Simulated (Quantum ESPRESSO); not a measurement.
# GdS: which magnetic order is lowest, part 2 of 2

A self-consistent run ends on one state, which hangs on the start. Several orders of GdS are started in Quantum ESPRESSO and their energies compared.

Quantum ESPRESSO 7.5; PBE with U = 6 eV on Gd f (atomic projectors); plane waves with SSSP 1.3 efficiency PBE potentials, no spin-orbit coupling.

So far, absolute magnetization (μB): step 2 (start 1: ferro +) 7.32.

## Step 3: Start 2: antiferro q=(0,0,1/2) +−

The cell is doubled to 4 atoms to hold this order. The wavevector q is in fractions of the reciprocal vectors of the crystal's primitive cell, as the cells of these inputs are built from it; moments change sign between cells as cos(2π q·R).

File pw.in:

```
&CONTROL
  calculation = 'scf'
  prefix = 'pwscf'
  outdir = './tmp'
  pseudo_dir = './pseudo'
  disk_io = 'nowf'
/
&SYSTEM
  ibrav = 0
  celldm(1) = 8
  nat = 4
  ntyp = 3
  ecutwfc = 50
  ecutrho = 400
  nbnd = 33
  occupations = 'smearing'
  smearing = 'fd'
  degauss = 0.00367493
  nspin = 2
  starting_magnetization(1) = 0.3889
  starting_magnetization(2) = -0.3889
  starting_magnetization(3) = 0
/
&ELECTRONS
  conv_thr = 8d-09
  electron_maxstep = 150
  mixing_beta = 0.3
/
ATOMIC_SPECIES
Gd1   157.2500 Gd.paw.z_18.atompaw.wentzcovitch.v1.2.upf
Gd2   157.2500 Gd.paw.z_18.atompaw.wentzcovitch.v1.2.upf
S      32.0600 s_pbe_v1.4.uspp.F.UPF
CELL_PARAMETERS alat
   0.0000000000000    0.6603644154313    0.6603644154313
   0.6603644154313    0.0000000000000    0.6603644154313
   1.3207288308625    1.3207288308625    0.0000000000000
ATOMIC_POSITIONS crystal
Gd1     0.0000000000    0.0000000000    0.0000000000
Gd2     0.0000000000    0.0000000000    0.5000000000
S       0.5000000000    0.5000000000    0.2500000000
S       0.5000000000    0.5000000000    0.7500000000
K_POINTS automatic
8 8 4 0 0 0
HUBBARD {atomic}
U Gd1-4f 6.0000
U Gd2-4f 6.0000
```

The run is started by

```bash
> OMP_NUM_THREADS=1 mpirun -n 4 pw.x -nk 4 -in pw.in > pw.out
```

The log of the run:

```text
[banner, memory and clock lines left out]
Program PWSCF v.7.5 starts

     file Gd.paw.z_18.atompaw.wentzcovitch.v1.2.upf: wavefunction(s)  6S 0P 5D 0D 4F 0F renormalized
     file Gd.paw.z_18.atompaw.wentzcovitch.v1.2.upf: wavefunction(s)  6S 0P 5D 0D 4F 0F renormalized
     Message from routine setup:
     using ibrav=0 with symmetry is DISCOURAGED, use correct ibrav instead

     bravais-lattice index     =            0
     lattice parameter (alat)  =       8.0000  a.u.
     unit-cell volume          =     589.7676 (a.u.)^3
     number of atoms/cell      =            4
     number of atomic types    =            3
     number of electrons       =        48.00
     number of Kohn-Sham states=           33
     kinetic-energy cutoff     =      50.0000  Ry
     charge density cutoff     =     400.0000  Ry
     scf convergence threshold =      8.0E-09
     mixing beta               =       0.3000
     number of iterations used =            8  plain     mixing
     Exchange-correlation=  SLA  PW   PBX  PBC
                           (   1   4   3   4   0   0   0)
     Hubbard projectors: atomic
     Hubbard parameters of DFT+U (Dudarev formulation) in eV:
     U(Gd1-4f) =  6.0000
     U(Gd2-4f) =  6.0000

     Internal variables: lda_plus_u =T, lda_plus_u_kind = 0

     Internal variables: orbital_resolved =F, hub_pot_fix =F, apply_U = F

     celldm(1)=   8.000000  celldm(2)=   0.000000  celldm(3)=   0.000000
     celldm(4)=   0.000000  celldm(5)=   0.000000  celldm(6)=   0.000000

     crystal axes: (cart. coord. in units of alat)
               a(1) = (   0.000000   0.660364   0.660364 )
               a(2) = (   0.660364   0.000000   0.660364 )
               a(3) = (   1.320729   1.320729   0.000000 )

     reciprocal axes: (cart. coord. in units 2 pi/alat)
               b(1) = ( -0.757158  0.757158  0.757158 )
               b(2) = (  0.757158 -0.757158  0.757158 )
               b(3) = (  0.378579  0.378579 -0.378579 )

     PseudoPot. # 1 for Gd read from file:
     Gd.paw.z_18.atompaw.wentzcovitch.v1.2.upf
     Pseudo is Projector augmented-wave + core cor, Zval = 18.0

     PseudoPot. # 2 for Gd read from file:
     Gd.paw.z_18.atompaw.wentzcovitch.v1.2.upf
     Pseudo is Projector augmented-wave + core cor, Zval = 18.0

     PseudoPot. # 3 for S  read from file:
     s_pbe_v1.4.uspp.F.UPF
     Pseudo is Ultrasoft + core correction, Zval =  6.0

     atomic species   valence    mass     pseudopotential
     Gd1              18.00   157.25000     Gd( 1.00)
     Gd2              18.00   157.25000     Gd( 1.00)
     S                 6.00    32.06000     S ( 1.00)

     Starting magnetic structure
     atomic species   magnetization
     Gd1             0.389
     Gd2            -0.389
     S               0.000

     12 Sym. Ops., with inversion, found

   Cartesian axes

     site n.     atom                  positions (alat units)
         1        Gd1    tau(   1) = (   0.0000000   0.0000000   0.0000000  )
         2        Gd2    tau(   2) = (   0.6603644   0.6603644   0.0000000  )
         3        S      tau(   3) = (   0.6603644   0.6603644   0.6603644  )
         4        S      tau(   4) = (   1.3207288   1.3207288   0.6603644  )

     number of k points=    35  Fermi-Dirac smearing, width (Ry)=  0.0037
                       cart. coord. in units 2pi/alat
        k(    1) = (   0.0000000   0.0000000   0.0000000), wk =   0.0039062
        k(    2) = (   0.0946447   0.0946447  -0.0946447), wk =   0.0078125
        k(    3) = (  -0.1892894  -0.1892894   0.1892894), wk =   0.0039062
        k(    4) = (   0.0946447  -0.0946447   0.0946447), wk =   0.0234375
        k(    5) = (   0.1892894   0.0000000  -0.0000000), wk =   0.0234375
        [... 30 further k-points ...]

     Dense  grid:    79787 G-vectors     FFT dimensions: (  48,  48,  96)

     Smooth grid:    28291 G-vectors     FFT dimensions: (  36,  36,  72)

     Generating pointlists ...
     new r_m :   0.2724 (alat units)  2.1792 (a.u.) for type    1
     new r_m :   0.2724 (alat units)  2.1792 (a.u.) for type    2
     new r_m :   0.2724 (alat units)  2.1792 (a.u.) for type    3

     Initial potential from superposition of free atoms

     starting charge      47.9896, renormalised to      48.0000

     STARTING HUBBARD OCCUPATIONS:

     =================== HUBBARD OCCUPATIONS ===================
     ------------------------ ATOM    1 ------------------------
     Tr[ns(  1)] (up, down, total) =   7.00000  0.00000  7.00000
     Atomic magnetic moment for atom   1 =   7.00000
     [... lines left out ...]
     ------------------------ ATOM    2 ------------------------
     Tr[ns(  2)] (up, down, total) =   0.00000  7.00000  7.00000
     Atomic magnetic moment for atom   2 =  -7.00000
     [... lines left out ...]
     Number of occupied Hubbard levels =   14.0000

     Atomic wfc used for Hubbard projectors are NOT orthogonalized

     Starting wfcs are   72 randomized atomic wfcs
     Checking if some PAW data can be deallocated...

     Self-consistent Calculation

     iteration #  1     ecut=    50.00 Ry     beta= 0.30
     Davidson diagonalization with overlap
     ethr =  1.00E-02,  avg # of iterations =  2.0

     =================== HUBBARD OCCUPATIONS ===================
     ------------------------ ATOM    1 ------------------------
     Tr[ns(  1)] (up, down, total) =   7.00873  0.05867  7.06739
     Atomic magnetic moment for atom   1 =   6.95006
     [... lines left out ...]
     ------------------------ ATOM    2 ------------------------
     Tr[ns(  2)] (up, down, total) =   0.05221  7.00840  7.06061
     Atomic magnetic moment for atom   2 =  -6.95619
     [... lines left out ...]
     Number of occupied Hubbard levels =   14.1280

     total energy              =   -1416.47418062 Ry
     estimated scf accuracy    <       0.57238770 Ry

     total magnetization       =     0.01 Bohr mag/cell
     absolute magnetization    =    15.25 Bohr mag/cell

     iteration #  2     ecut=    50.00 Ry     beta= 0.30
     Davidson diagonalization with overlap
     ethr =  1.19E-03,  avg # of iterations =  2.3

     total energy              =   -1416.71327994 Ry
     estimated scf accuracy    <       0.25506394 Ry

     total magnetization       =    -0.02 Bohr mag/cell
     absolute magnetization    =    15.22 Bohr mag/cell

     [... further iterations left out ...]

     iteration # 12     ecut=    50.00 Ry     beta= 0.30
     Davidson diagonalization with overlap
     ethr =  1.65E-10,  avg # of iterations =  5.3

     total energy              =   -1416.76134037 Ry
     estimated scf accuracy    <       0.00000003 Ry

     total magnetization       =    -0.00 Bohr mag/cell
     absolute magnetization    =    14.70 Bohr mag/cell

     iteration # 13     ecut=    50.00 Ry     beta= 0.30
     Davidson diagonalization with overlap
     ethr =  6.49E-11,  avg # of iterations =  2.4

     Magnetic moment per site  (integrated on atomic sphere of radius R)
     atom   1 (R=0.272)  charge= 15.1876  magn=  7.0811
     atom   2 (R=0.272)  charge= 15.1876  magn= -7.0811
     atom   3 (R=0.272)  charge=  5.2301  magn=  0.0000
     atom   4 (R=0.272)  charge=  5.2301  magn=  0.0000

     End of self-consistent calculation

     =================== HUBBARD OCCUPATIONS ===================
     ------------------------ ATOM    1 ------------------------
     Tr[ns(  1)] (up, down, total) =   7.00973  0.04691  7.05664
     Atomic magnetic moment for atom   1 =   6.96283
     [... lines left out ...]
     ------------------------ ATOM    2 ------------------------
     Tr[ns(  2)] (up, down, total) =   0.04691  7.00973  7.05664
     Atomic magnetic moment for atom   2 =  -6.96283
     [... lines left out ...]
     Number of occupied Hubbard levels =   14.1133

     [... lines left out ...]
     the Fermi energy is    13.9144 ev

!    total energy              =   -1416.76134037 Ry
     estimated scf accuracy    <          2.0E-09 Ry
     smearing contrib. (-TS)   =      -0.00123710 Ry
     internal energy E=F+TS    =   -1416.76010328 Ry

     The total energy is F=E-TS. E is the sum of the following terms:
     one-electron contribution =    -194.12113107 Ry
     hartree contribution      =     129.93690221 Ry
     xc contribution           =     -64.47908551 Ry
     ewald contribution        =    -356.98710548 Ry
     Hubbard energy            =       0.01621838 Ry
     one-center paw contrib.   =    -931.12590181 Ry

     total magnetization       =    -0.00 Bohr mag/cell
     absolute magnetization    =    14.70 Bohr mag/cell

     convergence has been achieved in  13 iterations
```

Elapsed: 69 s, on 4 MPI ranks of Intel Xeon 6975P-C (Granite Rapids), shared host; peak memory 1.4 GiB; 4.6 min of CPU time.

Spin moment in the atom's sphere by atom:

```csv
atom,spin moment in the atom's sphere (μB)
Gd1,7.08
Gd2,-7.08
S3,0.00
S4,0.00
```

This step gave:

| Item | Value |
| --- | --- |
| smearing term TS | 0.01683 eV |
| magnetization | 0 μB |
| absolute magnetization | 14.70 μB |
| final state | antiferromagnetic |

Spin density in the ac plane at fractional y = 0.000, with atoms of Gd within 0.2 Å of it.

Values in units of 1e0 e/Å³, 24 rows by 14 columns, each cell a mean:
```
 8.8  7.4  3.5  0.7  0.1  0.0  0.0  0.0  0.0  0.0  0.0  0.3  2.0  5.7
 3.5  4.0  2.6  0.7  0.1  0.0  0.0  0.0  0.0  0.0  0.0  0.0  0.3  1.4
 0.4  0.7  0.7  0.3  0.1  0.0  0.0  0.0  0.0  0.0  0.0  0.0  0.0  0.1
 0.0  0.1  0.1  0.1  0.0  0.0  0.0  0.0  0.0  0.0  0.0  0.0  0.0  0.0
 0.0  0.0  0.0  0.0  0.0  0.0  0.0  0.0  0.0  0.0  0.0  0.0  0.0  0.0
 0.0  0.0  0.0  0.0  0.0  0.0  0.0  0.0  0.0  0.0  0.0  0.0  0.0  0.0
 0.0  0.0  0.0  0.0  0.0  0.0  0.0  0.0  0.0  0.0  0.0  0.0  0.0  0.0
 0.0  0.0  0.0  0.0  0.0  0.0  0.0  0.0  0.0  0.0  0.0  0.0  0.0  0.0
-0.1  0.0  0.0  0.0  0.0  0.0  0.0  0.0  0.0  0.0 -0.1 -0.2 -0.2 -0.2
-0.9 -0.2  0.0  0.0  0.0  0.0  0.0  0.0  0.0  0.0 -0.2 -0.9 -1.8 -1.9
-5.1 -2.1 -0.4  0.0  0.0  0.0  0.0  0.0  0.0  0.0 -0.2 -1.7 -4.6 -6.6
-9.9 -6.1 -2.0 -0.2  0.0  0.0  0.0  0.0  0.0  0.0 -0.1 -1.2 -4.7 -9.1
-8.8 -7.4 -3.5 -0.7 -0.1  0.0  0.0  0.0  0.0  0.0  0.0 -0.3 -2.0 -5.7
-3.5 -4.0 -2.6 -0.7 -0.1  0.0  0.0  0.0  0.0  0.0  0.0  0.0 -0.3 -1.4
-0.4 -0.7 -0.7 -0.3 -0.1  0.0  0.0  0.0  0.0  0.0  0.0  0.0  0.0 -0.1
 0.0 -0.1 -0.1 -0.1  0.0  0.0  0.0  0.0  0.0  0.0  0.0  0.0  0.0  0.0
 0.0  0.0  0.0  0.0  0.0  0.0  0.0  0.0  0.0  0.0  0.0  0.0  0.0  0.0
 0.0  0.0  0.0  0.0  0.0  0.0  0.0  0.0  0.0  0.0  0.0  0.0  0.0  0.0
 0.0  0.0  0.0  0.0  0.0  0.0  0.0  0.0  0.0  0.0  0.0  0.0  0.0  0.0
 0.0  0.0  0.0  0.0  0.0  0.0  0.0  0.0  0.0  0.0  0.0  0.0  0.0  0.0
 0.1  0.0  0.0  0.0  0.0  0.0  0.0  0.0  0.0  0.0  0.1  0.2  0.2  0.2
 0.9  0.2  0.0  0.0  0.0  0.0  0.0  0.0  0.0  0.0  0.2  0.9  1.8  1.9
 5.1  2.1  0.4  0.0  0.0  0.0  0.0  0.0  0.0  0.0  0.2  1.7  4.6  6.6
 9.9  6.1  2.0  0.2  0.0  0.0  0.0  0.0  0.0  0.0  0.1  1.2  4.7  9.1
```
Columns run along a (4.0 Å), rows up along c (7.9 Å). Atoms in or near the plane, at fractional coordinates: Gd at (0.00, 0.00), Gd at (0.00, 0.50).

Valence density in the ac plane at fractional y = 0.000, with atoms of Gd within 0.2 Å of it. It is the smooth field of the valence electrons, not physical close to the nuclei.

Ten even steps from '0' (0 e/Å³) to '9' (13 e/Å³), each cell a mean:
```
98410000000036
45310000000002
11100000000000
00000000000000
00000000000000
00000000000000
00000000000000
00000000000000
00000000000000
10000000000133
63100000000257
96300000000259
98410000000036
45310000000002
11100000000000
00000000000000
00000000000000
00000000000000
00000000000000
00000000000000
00000000000000
10000000000133
63100000000257
96300000000259
```
Columns run along a (4.0 Å), rows up along c (7.9 Å). Atoms in or near the plane, at fractional coordinates: Gd at (0.00, 0.00), Gd at (0.00, 0.50).

## Step 4: Run 3, typed as antiferro q=(0,1/2,1/2) +−

The cell is doubled to 4 atoms to hold this order.

pw.in, as its differences from that of step 3:

```diff
@@ -34,11 +34,11 @@
    0.0000000000000    0.6603644154313    0.6603644154313
-   0.6603644154313    0.0000000000000    0.6603644154313
-   1.3207288308625    1.3207288308625    0.0000000000000
+   1.3207288308625    0.0000000000000    1.3207288308625
+   1.3207288308625    0.6603644154313    0.6603644154313
 ATOMIC_POSITIONS crystal
 Gd1     0.0000000000    0.0000000000    0.0000000000
-Gd2     0.0000000000    0.0000000000    0.5000000000
-S       0.5000000000    0.5000000000    0.2500000000
-S       0.5000000000    0.5000000000    0.7500000000
+Gd2     0.0000000000    0.5000000000    0.0000000000
+S       0.5000000000    0.0000000000    0.5000000000
+S       0.5000000000    0.5000000000    0.5000000000
 K_POINTS automatic
-8 8 4 0 0 0
+8 4 8 0 0 0
 HUBBARD {atomic}
```

The log of the run:

```text
     [... lines left out ...]
Program PWSCF v.7.5 starts
     [... lines left out ...]
     number of atoms/cell      =            4
     [... lines left out ...]
     number of electrons       =        48.00
     number of Kohn-Sham states=           33
     kinetic-energy cutoff     =      50.0000  Ry
     charge density cutoff     =     400.0000  Ry
     scf convergence threshold =      8.0E-09
     [... lines left out ...]
     16 Sym. Ops., with inversion, found
     [... lines left out ...]
     number of k points=    39  Fermi-Dirac smearing, width (Ry)=  0.0037
     [... lines left out ...]
     iteration # 12     ecut=    50.00 Ry     beta= 0.30
     [... lines left out ...]
     Magnetic moment per site  (integrated on atomic sphere of radius R)
     atom   1 (R=0.272)  charge= 15.1850  magn=  7.0437
     atom   2 (R=0.272)  charge= 15.1850  magn= -7.0437
     atom   3 (R=0.272)  charge=  5.2306  magn=  0.0131
     atom   4 (R=0.272)  charge=  5.2305  magn= -0.0131
     [... lines left out ...]
     Tr[ns(  1)] (up, down, total) =   7.00981  0.04571  7.05551
     [... lines left out ...]
     Tr[ns(  2)] (up, down, total) =   0.04571  7.00981  7.05551
     [... lines left out ...]
     the Fermi energy is    13.9210 ev
!    total energy              =   -1416.75848567 Ry
     estimated scf accuracy    <          1.5E-09 Ry
     smearing contrib. (-TS)   =      -0.00127414 Ry
     [... lines left out ...]
     total magnetization       =    -0.00 Bohr mag/cell
     absolute magnetization    =    14.46 Bohr mag/cell
     convergence has been achieved in  12 iterations
```

Wall time 89 s (4 MPI ranks); peak memory 1.5 GiB; 5.9 min of CPU time.

Spin moment in the atom's sphere by atom:

```
atom  spin moment in the atom's sphere (μB)
 Gd1                                   7.04
 Gd2                                  -7.04
  S3                                   0.01
  S4                                  -0.01
```

Read from the output:

- smearing term TS: 0.01734 eV
- magnetization: 0 μB
- absolute magnetization: 14.46 μB
- final state: antiferromagnetic

## Step 5: Run 4, typed as no spin polarisation

File pw.in:

```
&CONTROL
  calculation = 'scf'
  prefix = 'pwscf'
  outdir = './tmp'
  pseudo_dir = './pseudo'
  disk_io = 'nowf'
/
&SYSTEM
  ibrav = 0
  celldm(1) = 8
  nat = 2
  ntyp = 2
  ecutwfc = 50
  ecutrho = 400
  nbnd = 19
  occupations = 'smearing'
  smearing = 'fd'
  degauss = 0.00367493
/
&ELECTRONS
  conv_thr = 4d-09
  electron_maxstep = 150
  mixing_beta = 0.3
/
ATOMIC_SPECIES
Gd    157.2500 Gd.paw.z_18.atompaw.wentzcovitch.v1.2.upf
S      32.0600 s_pbe_v1.4.uspp.F.UPF
CELL_PARAMETERS alat
   0.0000000000000    0.6603644154313    0.6603644154313
   0.6603644154313    0.0000000000000    0.6603644154313
   0.6603644154313    0.6603644154313    0.0000000000000
ATOMIC_POSITIONS crystal
Gd      0.0000000000    0.0000000000    0.0000000000
S       0.5000000000    0.5000000000    0.5000000000
K_POINTS automatic
8 8 8 0 0 0
HUBBARD {atomic}
U Gd-4f 6.0000
```

The log of the run:

```text
     [... lines left out ...]
Program PWSCF v.7.5 starts
     [... lines left out ...]
     number of atoms/cell      =            2
     [... lines left out ...]
     number of electrons       =        24.00
     number of Kohn-Sham states=           19
     kinetic-energy cutoff     =      50.0000  Ry
     charge density cutoff     =     400.0000  Ry
     scf convergence threshold =      4.0E-09
     [... lines left out ...]
     48 Sym. Ops., with inversion, found
     [... lines left out ...]
     number of k points=    29  Fermi-Dirac smearing, width (Ry)=  0.0037
     [... lines left out ...]
     iteration # 19     ecut=    50.00 Ry     beta= 0.30
     [... lines left out ...]
     Tr[ns(  1)] =   7.40950
     [... lines left out ...]
     the Fermi energy is    13.4594 ev
!    total energy              =    -707.57706545 Ry
     estimated scf accuracy    <          2.0E-09 Ry
     smearing contrib. (-TS)   =      -0.00629789 Ry
     [... lines left out ...]
     convergence has been achieved in  19 iterations
```

Elapsed: 14 s, on 4 MPI ranks; peak memory 0.79 GiB; 56 s of CPU time.

Numbers from this step:

```
smearing term TS : 0.08569 eV
final state      : non-magnetic (no spin polarisation)
```

## Step 6: Energies of the orders

An order is kept where moments of 0.15 μB or more survive with the typed signs; meshes match where a doubled cell samples the same k points as the first cell.

Orders:

```
                     start        final state  typed order kept  energy over the lowest (meV a seeded atom)  largest site moment (μB)  net moment (μB a cell of the first run)  mesh matched  CPU time (s)
                   ferro +      ferromagnetic               yes                                       19.68                     7.063                                    7.248           yes          68.2
  antiferro q=(0,0,1/2) +-  antiferromagnetic               yes                                           0                     7.081                                        0           yes         275.6
antiferro q=(0,1/2,1/2) +-  antiferromagnetic               yes                                       19.42                     7.044                                        0           yes         355.8
      no spin polarisation       non-magnetic                 -                                       10934                         0                                        0           yes         56.31
```

## Step 7: A Heisenberg model

E = −Σ J e·e over ordered pairs of unit vectors, so each pair counts twice. As many shells are taken as there are differences of energy, so the couplings are solved for and no residual tests the model; further shells are folded in, and shells whose pairs keep their relative signs in all orders cancel and are not probed. Couplings from the energies:

```csv
pair,distance (Å),neighbours an atom,J (meV)
Gd-Gd,3.954,12,-0.01604
Gd-Gd,5.591,6,-1.624
```

## Step 8: Occupations of the corrected shells in the lowest state

Occupations of the Hubbard shells:

| block | type | shell | spin | electrons | occupation numbers |
| --- | --- | --- | --- | --- | --- |
| 1 | Gd1 | 4f | up | 7.01 | 1.001 1.001 1.001 1.002 1.002 1.002 1.002 |
| 1 | Gd1 | 4f | down | 0.0469 | 0.003 0.004 0.005 0.005 0.010 0.010 0.011 |
| 2 | Gd2 | 4f | up | 0.0469 | 0.003 0.004 0.005 0.005 0.010 0.010 0.011 |
| 2 | Gd2 | 4f | down | 7.01 | 1.001 1.001 1.001 1.002 1.002 1.002 1.002 |

## Step 9: Summary of results

```yaml
lowest_state_found: antiferromagnetic (from antiferro q=(0,0,1/2) +-)
largest_site_moment: 7.08 μB
next_state_with_moments: antiferromagnetic, 19.4 meV a seeded atom higher
state_without_moments_under_the_same_u: 10934 meV a seeded atom higher
j_of_the_weightiest_shell: -1.62 meV
```

In words: Under a U the spinless run pays the Hubbard penalty of a partly filled shell, so its energy overstates what forming the moments gains. The largest moment changes by 0.53 % between the kept orders, as for well localised moments. This is the lowest of 4 collinear or spinless starts, no proof of the ground state. The 4f shell is half filled, so the spin-only picture is fair.

[Logs and program files are shortened in this print: banners, set-up blocks, solver, clock and traceback lines can be left out without a mark of their own.]

[Logs are printed without paths, hosts, clocks, repeated set-up lines and the standing remarks that a program may print on its own settings, such as how far it seeks lower states.]

[Hosts, paths, dates, database ids (printed as entryN), source tags and the programs' standing remarks are cut or masked in the printed files.]

[Where a cell is said to come from a database of computed structures, the database is the Materials Project.]
